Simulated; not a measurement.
**ZnS (F-43m) under biaxial strain in the (001) plane**

Aim: how do the optical modes of ZnS (F-43m) shift and split under this strain?

Main program and level: unnamed code; DFT PBE, scalar-relativistic, plane waves, PAW; PAW set soft_1.

Most raw output is cut from this account.

The database entry behind the starting cell differs from later determinations by our own check (about 0.1 % short), so it need not match the best structure at ambient conditions.

## 1. The structure

It takes space group F-43m (No. 216, cubic). The conventional cell has a = 5.404 Å, b = 5.404 Å, c = 5.404 Å, α = 90.00°, β = 90.00°, γ = 90.00°. Nearest to S lie 4 Zn at 2.34 Å. Zn has 4 S at 2.34 Å nearest. Farther neighbours and most contacts between anions are not listed.

## 2. Bringing the structure to rest

The cell and atoms are relaxed, since residual forces and stress would shift the frequencies.

File input.yaml:

```yaml
crystal:
  lattice:
    - [0.0, 2.702, 2.702]
    - [2.702, 0.0, 2.702]
    - [2.702, 2.702, 0.0]
  atoms:
    - { symbol: S, position: [0.0, 0.0, 0.0] }
    - { symbol: Zn, position: [0.75, 0.75, 0.75] }
kpoints:
  mp_grid: { grid: [10, 10, 10] }
hamiltonian:
  xc: pbe
  pseudopotentials: { kind: paw, paw: { folder: soft_1 } }
scf:
  occupations: { method: gaussian, width: 0.02 }
output:
  forces: true
  stress: true
  eigenvalues: true
  write_density: true
  write_potential: true
  elf: true
  volumetric_format: npy
relax:
  adjacent_minimum: "off"
  f_tol: 0.005
  max_steps: 80
  cell: { stress_tol: 0.05 }
```

Run with:

```sh
> dft run input.yaml --threads 4 --pin off --max-ram 10240MiB --backend cpu --events-out ev --progress --plain --runs-dir out
```

It took 3.9 s on 4 threads of Arm Neoverse V1, shared host; peak memory 0.34 GiB; 14 s of CPU time.

Step by step:

| step | energy less that of the first step (eV) | largest force component (eV/Å) | pressure (GPa) | volume (Å³) |
| --- | --- | --- | --- | --- |
| 1 | 0.0000 | 0.0000 | 1.60 | 39.45 |
| 2 | -0.0032 | 0.0000 | 0.68 | 39.94 |
| 3 | -0.0039 | 0.0000 | 0.03 | 40.31 |
| 4* | -0.0043 | 0.0000 | 0.03 | 40.31 |

Relaxation steps marked * repeat the geometry before them on a plane-wave basis chosen anew for their cell, so energy and pressure can jump there.

Forces are held to the 24 operations that the run works with; a distortion that breaks them can't arise in this run.

| conventional cell, symmetrised | before | after | change |
| --- | --- | --- | --- |
| a (Å) | 5.404 | 5.443 | +0.7 % |
| b (Å) | 5.404 | 5.443 | +0.7 % |
| c (Å) | 5.404 | 5.443 | +0.7 % |
| volume (Å³/atom) | 19.73 | 20.16 | +2.2 % |

Final coordinates:

```xyz
2
Lattice="0.0000 2.7215 2.7215 2.7215 0.0000 2.7215 2.7215 2.7215 0.0000" Properties=species:S:1:pos:R:3 pbc="T T T"
S     0.0000    0.0000    0.0000
Zn    4.0822    4.0822    4.0822
```

This step gave:

```
pressure          : 0.02617 GPa
gap on the k-mesh : 2.013 eV
volume per atom   : 20.16 Å³
```

Valence density in the ac plane of a cell with a along [110], b along [-110] and c along [001] of the cube at fractional y = 0.000, with atoms of S and Zn within 0.2 Å of it. It is the smooth field of the valence electrons, not physical close to the nuclei.

Values in e/Å³, 8 rows by 16 columns, each cell a mean:
```
 1  1  0  0  0  0  1  1  1  1  0  0  0  0  1  1
 0  0  0  0  0  0  0  0  0  0  0  0  0  0  0  0
 0  0  0  0  0  0  0  0  0  0  0  0  0  0  0  0
 0  0  0  0  0  0  0  0  0  0  0  0  0  0  0  0
 0  0  0  0  1  0  0  0  0  0  0  0  1  0  0  0
 0  0  1 10 16  2  0  0  0  0  1 10 16  2  0  0
 1  0  1  6 10  1  0  1  1  0  1  6 10  1  0  1
 1  1  0  0  0  0  1  1  1  1  0  0  0  0  1  1
```
Columns run along a (7.7 Å), rows up along c (5.4 Å), edges of the conventional cell, whose origin can differ from the input's. Atoms in or near the plane, at fractional coordinates: S at (0.50, 0.00), S at (0.00, 0.00), Zn at (0.75, 0.25), Zn at (0.25, 0.25).

ELF in the ac plane of a cell with a along [110], b along [-110] and c along [001] of the cube at fractional y = 0.000, with atoms of S and Zn within 0.2 Å of it. It is the smooth field of the valence electrons, not physical close to the nuclei.

Ten even steps from '_' (0.00) to '@' (0.86), each cell a mean:
```
::**@@##::..::##@@**::==%%%%==....++%%%%--
%%@@%%++..__..++%%@@%%%%%%##--____--##%%%%
%%##++::______::++%%%%%%##==..____..==##%%
++==::__________::==++==--..________..--==
..__________________....________________..
__________________________________________
________......______________........______
____............__________............____
____..............______................__
::::....______....::::::::..______....::::
**++::..______..::++##**==..________::==**
@@@@++::______::**@@@@@@%%--..____..--%%@@
**@@@@==......==@@@@**##@@##::....::##@@##
..**@@##::..--##@@**__::@@@@==..::++@@%%::
```
Columns run along a (7.7 Å), rows up along c (5.4 Å), edges of the conventional cell, whose origin can differ from the input's. Atoms in or near the plane, at fractional coordinates: S at (0.50, 0.00), S at (0.00, 0.00), Zn at (0.75, 0.25), Zn at (0.25, 0.25).

Electrostatic potential energy in the ac plane of a cell with a along [110], b along [-110] and c along [001] of the cube at fractional y = 0.000, with atoms of S and Zn within 0.2 Å of it. With pseudopotentials it is smooth inside the atoms' cores, unlike the true potential.

Ten even steps from '0' (-54 eV) to '9' (11 eV), each cell a mean:
```
337999997333589999843
468999998645799999975
899999999988999999998
999999999999999999999
999999999999999999999
999999999999999999999
999999999999999999999
999998999999999889999
999854589999996447999
999510159999973003799
998400058999972002799
788621268877884114887
348876787433688668863
436999996343489999843
```
Columns run along a (7.7 Å; values clipped at the 3rd and 97th percentile), rows up along c (5.4 Å), edges of the conventional cell, whose origin can differ from the input's. Atoms in or near the plane, at fractional coordinates: S at (0.50, 0.00), S at (0.00, 0.00), Zn at (0.75, 0.25), Zn at (0.25, 0.25).

In this step the volume went from 19.73 to 20.16 Å³/atom.

## 3. Tight relaxation

Phonons need small forces and stress, so the relaxation is finished with tight tolerances on 12×12×12 k points.

File input.yaml:

```yaml
crystal:
  lattice:
    - [0.0, 2.7214907807, 2.7214907807]
    - [2.7214907807, 0.0, 2.7214907807]
    - [2.7214907807, 2.7214907807, 0.0]
  atoms:
    - { symbol: S, position: [0.0, 0.0, 0.0] }
    - { symbol: Zn, position: [0.75, 0.75, 0.75] }
kpoints:
  mp_grid: { grid: [12, 12, 12] }
hamiltonian:
  xc: pbe
  pseudopotentials: { kind: paw, paw: { folder: soft_1 } }
scf:
  occupations: { method: fixed }
output:
  forces: true
  stress: true
  eigenvalues: true
relax:
  adjacent_minimum: "off"
  f_tol: 0.001
  max_steps: 60
  cell: { stress_tol: 0.01 }
```

The job ended after 5.2 s (4 threads; peak memory 0.37 GiB).

Little changed from the start: no atom moved by 0.005 Å and no cell edge by 0.1 %.

Numbers from this step:

- pressure: 6.32e-5 GPa
- gap on the k-mesh: 2.011 eV

The forces vanish by symmetry and the pressure is 0.000 GPa, within the tolerances set. The cell now holds 20.16 Å³/atom.

## 4. Zone-centre response at rest

The modes at rest are the reference of the series, and the response to a field gives the dielectric tensor and the Born charges.

input.yaml, the sections that differ from step 3:

```yaml
crystal:
  lattice:
    - [0.0, 2.7218308585, 2.7218308585]
    - [2.7218308585, 0.0, 2.7218308585]
    - [2.7218308585, 2.7218308585, 0.0]
  atoms:
    - { symbol: S, position: [0.0, 0.0, 0.0] }
    - { symbol: Zn, position: [0.75, 0.75, 0.75] }
output:
  eigenvalues: true
phonons:
  method: dfpt
  dielectric: true
  rigid_motions: translations
# kpoints, hamiltonian, scf: as in step 3
# relax: removed
```

Run time: 35 s. Hardware: 4 threads; peak memory 0.81 GiB.

This step gave:

```yaml
sum_rule_residual_before_enforcement: 2.48e-4 eV/Å²
miss_of_the_charge_sum_rule: 4.02e-4 e
estimated_error_of_the_dielectric_tensor: 0.01519
estimated_error_of_the_born_charges: 0.01263 e
point_group: -43m
highest_optical_mode_at_the_zone_centre_no_lo_to_term: 260.1 cm⁻¹
lowest_optical_zone_centre_mode: 260.1 cm⁻¹
mean_high_frequency_dielectric_constant: 5.936
largest_born_charge_third_of_the_trace: -2.018 e
mean_static_dielectric_constant: 9.347
top_of_the_zone_centre_spectrum_with_the_field: 326.4 cm⁻¹
```

Without the LO-TO term. Patterns of degenerate modes are one choice out of their space. The modes at Γ (shares of kinetic energy by element, %):

| mode | frequency (cm⁻¹) | symmetry | S % | Zn % |
| --- | --- | --- | --- | --- |
| 1 | 0.0 | acoustic | 33 | 67 |
| 2 | 0.0 | acoustic | 33 | 67 |
| 3 | 0.0 | acoustic | 33 | 67 |
| 4 | 260.1 | T2 | 67 | 33 |
| 5 | 260.1 | T2 | 67 | 33 |
| 6 | 260.1 | T2 | 67 | 33 |

Displacements in mode 5 (260.1 cm⁻¹), the largest set to 1:
```
S1   0.00  1.00  0.00
Zn2  0.00 -0.49  0.00
```

Optical modes at the zone centre, without and with the macroscopic field of the longitudinal modes; each column is sorted by frequency, so a row need not hold one and the same mode. Modes with and without the field, by row:

| rank among optical modes | no field (cm⁻¹) | q along (1, 0, 0) (cm⁻¹) |
| --- | --- | --- |
| 1 | 260.1 | 260.1 |
| 2 | 260.1 | 260.1 |
| 3 | 260.1 | 326.4 |

Born charge (rows field, columns displacement) (e), principal values of the symmetric part by kind of site:

| atom | atoms with these values | low | middle | high | mean |
| --- | --- | --- | --- | --- | --- |
| S1 | 1 | -2.02 | -2.02 | -2.02 | -2.02 |
| Zn2 | 1 | 2.02 | 2.02 | 2.02 | 2.02 |

In full for Zn2:

```
2.02 0.00 0.00
0.00 2.02 0.00
0.00 0.00 2.02
```

High-frequency dielectric tensor:

```
5.94 0.00 0.00
0.00 5.94 0.00
0.00 0.00 5.94
```

Static dielectric tensor (ions relaxed, fixed cell):

```
9.35 0.00 0.00
0.00 9.35 0.00
0.00 0.00 9.35
```

Transverse modes. Infrared lines, with heights relative to the strongest:

```csv
position (cm⁻¹),label,relative intensity
260,T2,100
```

Before it was imposed, the acoustic sum rule was missed by 2.5e-4 eV/Å² and the charge sum rule by 4.0e-4 e. Small misses are needed for a sound result but don't prove that mesh and cutoff are converged. The lowest optical mode is real, 260 cm⁻¹.

## 5. Relaxation of a member: biaxial strain of +4 % in the (001) plane

The cell takes a biaxial strain of +4 % in the (001) plane. The strained lengths are held, while the rest of the cell and the atoms relax.

input.yaml, the sections that differ from step 4:

```yaml
crystal:
  lattice:
    - [0.0, 2.8307040929, 2.6255802942]
    - [2.8307040929, 0.0, 2.6255802942]
    - [2.8307040929, 2.8307040929, 0.0]
  atoms:
    - { symbol: S, position: [0.0, 0.0, 0.0] }
    - { symbol: Zn, position: [0.75, 0.75, 0.75] }
  conventional_axes: [[-1, 1, 1], [1, -1, 1], [1, 1, -1]]
output:
  forces: true
  stress: true
  eigenvalues: true
relax:
  adjacent_minimum: "off"
  f_tol: 0.001
  max_steps: 60
  cell: { stress_tol: 0.01, fix: [a, b, gamma] }
# kpoints, hamiltonian, scf: as in step 4
# phonons: removed
```

Elapsed: 11 s, on 4 threads; peak memory 0.43 GiB.

Relaxation path:

| step | energy less that of the first step (eV) | largest force component (eV/Å) | pressure (GPa) | volume (Å³) |
| --- | --- | --- | --- | --- |
| 1 | 0.0000 | 0.0000 | -2.80 | 42.08 |
| 2 | -0.0014 | 0.0000 | -2.42 | 41.79 |
| 3 | -0.0018 | 0.0000 | -2.10 | 41.55 |
| 4* | -0.0015 | 0.0000 | -2.10 | 41.55 |

Relaxation steps marked * repeat the geometry before them on a plane-wave basis chosen anew for their cell, so energy and pressure can jump there.

Forces are held to the 8 operations that the run works with; a distortion that breaks them can't arise in this run.

```csv
"conventional cell, symmetrised",before,after,change
a (Å),4.003,4.003,+0.0 %
b (Å),4.003,4.003,+0.0 %
c (Å),5.251,5.185,-1.3 %
volume (Å³/atom),21.04,20.77,-1.3 %
```

The relaxed structure:

```
S Zn
1.0
     0.00000    2.83070    2.59254
     2.83070    0.00000    2.59254
     2.83070    2.83070    0.00000
S Zn
1 1
Direct
  0.00000 0.00000 0.00000
  0.75000 0.75000 0.75000
```

This step gave:

- pressure: -2.102 GPa
- gap on the k-mesh: 1.696 eV
- volume per atom: 20.77 Å³

The forces vanish by symmetry.

## 6. Zone-centre modes of the member: biaxial strain of +4 % in the (001) plane

The zone-centre modes follow for biaxial strain of +4 % in the (001) plane, with the response to a field.

input.yaml, the sections that differ from step 5:

```yaml
crystal:
  lattice:
    - [0.0, 2.8307040929, 2.5925433363]
    - [2.8307040929, 0.0, 2.5925433363]
    - [2.8307040929, 2.8307040929, 0.0]
  atoms:
    - { symbol: S, position: [0.0, 0.0, 0.0] }
    - { symbol: Zn, position: [0.75, 0.75, 0.75] }
output:
  eigenvalues: true
phonons:
  method: dfpt
  dielectric: true
  rigid_motions: translations
# kpoints, hamiltonian, scf: as in step 5
# relax: removed
```

The job ended after 2.2 min (4 threads; peak memory 1.9 GiB).

Numbers from this step:

- sum-rule residual before enforcement: 2.54e-4 eV/Å²
- miss of the charge sum rule: 5.72e-4 e
- estimated error of the dielectric tensor: 0.01591
- estimated error of the Born charges: 0.01281 e
- point group: -42m
- highest optical mode at the zone centre (no LO-TO term): 245.2 cm⁻¹
- lowest optical zone-centre mode: 240.2 cm⁻¹
- mean high-frequency dielectric constant: 6.025
- largest Born charge (third of the trace): -2.071 e
- mean static dielectric constant: 10.01
- top of the zone-centre spectrum with the field: 318.8 cm⁻¹

Without the LO-TO term. Patterns of degenerate modes are one choice out of their space. The modes at Γ (shares of kinetic energy by element, %):

```csv
mode,frequency (cm⁻¹),symmetry,S %,Zn %
1,0.0,acoustic,33,67
2,0.0,acoustic,33,67
3,0.0,acoustic,33,67
4,240.2,B2,67,33
5,245.2,E,67,33
6,245.2,E,67,33
```

Transverse modes. Infrared lines, with heights relative to the strongest:

| position (cm⁻¹) | label | relative intensity |
| --- | --- | --- |
| 240 | B2 | 40 |
| 245 | E | 100 |

Without the LO-TO term the lowest optical mode is real, 240 cm⁻¹, and the highest lies at 245.2 cm⁻¹.

## 7. A member of the series: biaxial strain of -4 % in the (001) plane

The cell takes a biaxial strain of -4 % in the (001) plane. The strained lengths are held, while the rest of the cell and the atoms relax.

input.yaml, the sections that differ from step 6:

```yaml
crystal:
  lattice:
    - [0.0, 2.6129576241, 2.8140641686]
    - [2.6129576241, 0.0, 2.8140641686]
    - [2.6129576241, 2.6129576241, 0.0]
  atoms:
    - { symbol: S, position: [0.0, 0.0, 0.0] }
    - { symbol: Zn, position: [0.75, 0.75, 0.75] }
  conventional_axes: [[-1, 1, 1], [1, -1, 1], [1, 1, -1]]
output:
  forces: true
  stress: true
  eigenvalues: true
relax:
  adjacent_minimum: "off"
  f_tol: 0.001
  max_steps: 60
  cell: { stress_tol: 0.01, fix: [a, b, gamma] }
# kpoints, hamiltonian, scf: as in step 6
# phonons: removed
```

Run time: 13 s. Hardware: 4 threads; peak memory 0.42 GiB; 52 s of CPU time.

(Continued in part 2 of 2.)

[Logs are printed without paths, hosts, clocks, repeated set-up lines and the standing remarks that a program may print on its own settings, such as how far it seeks lower states.]

[Hosts, paths, dates, database ids (printed as entryN), source tags and the programs' standing remarks are cut or masked in the printed files.]
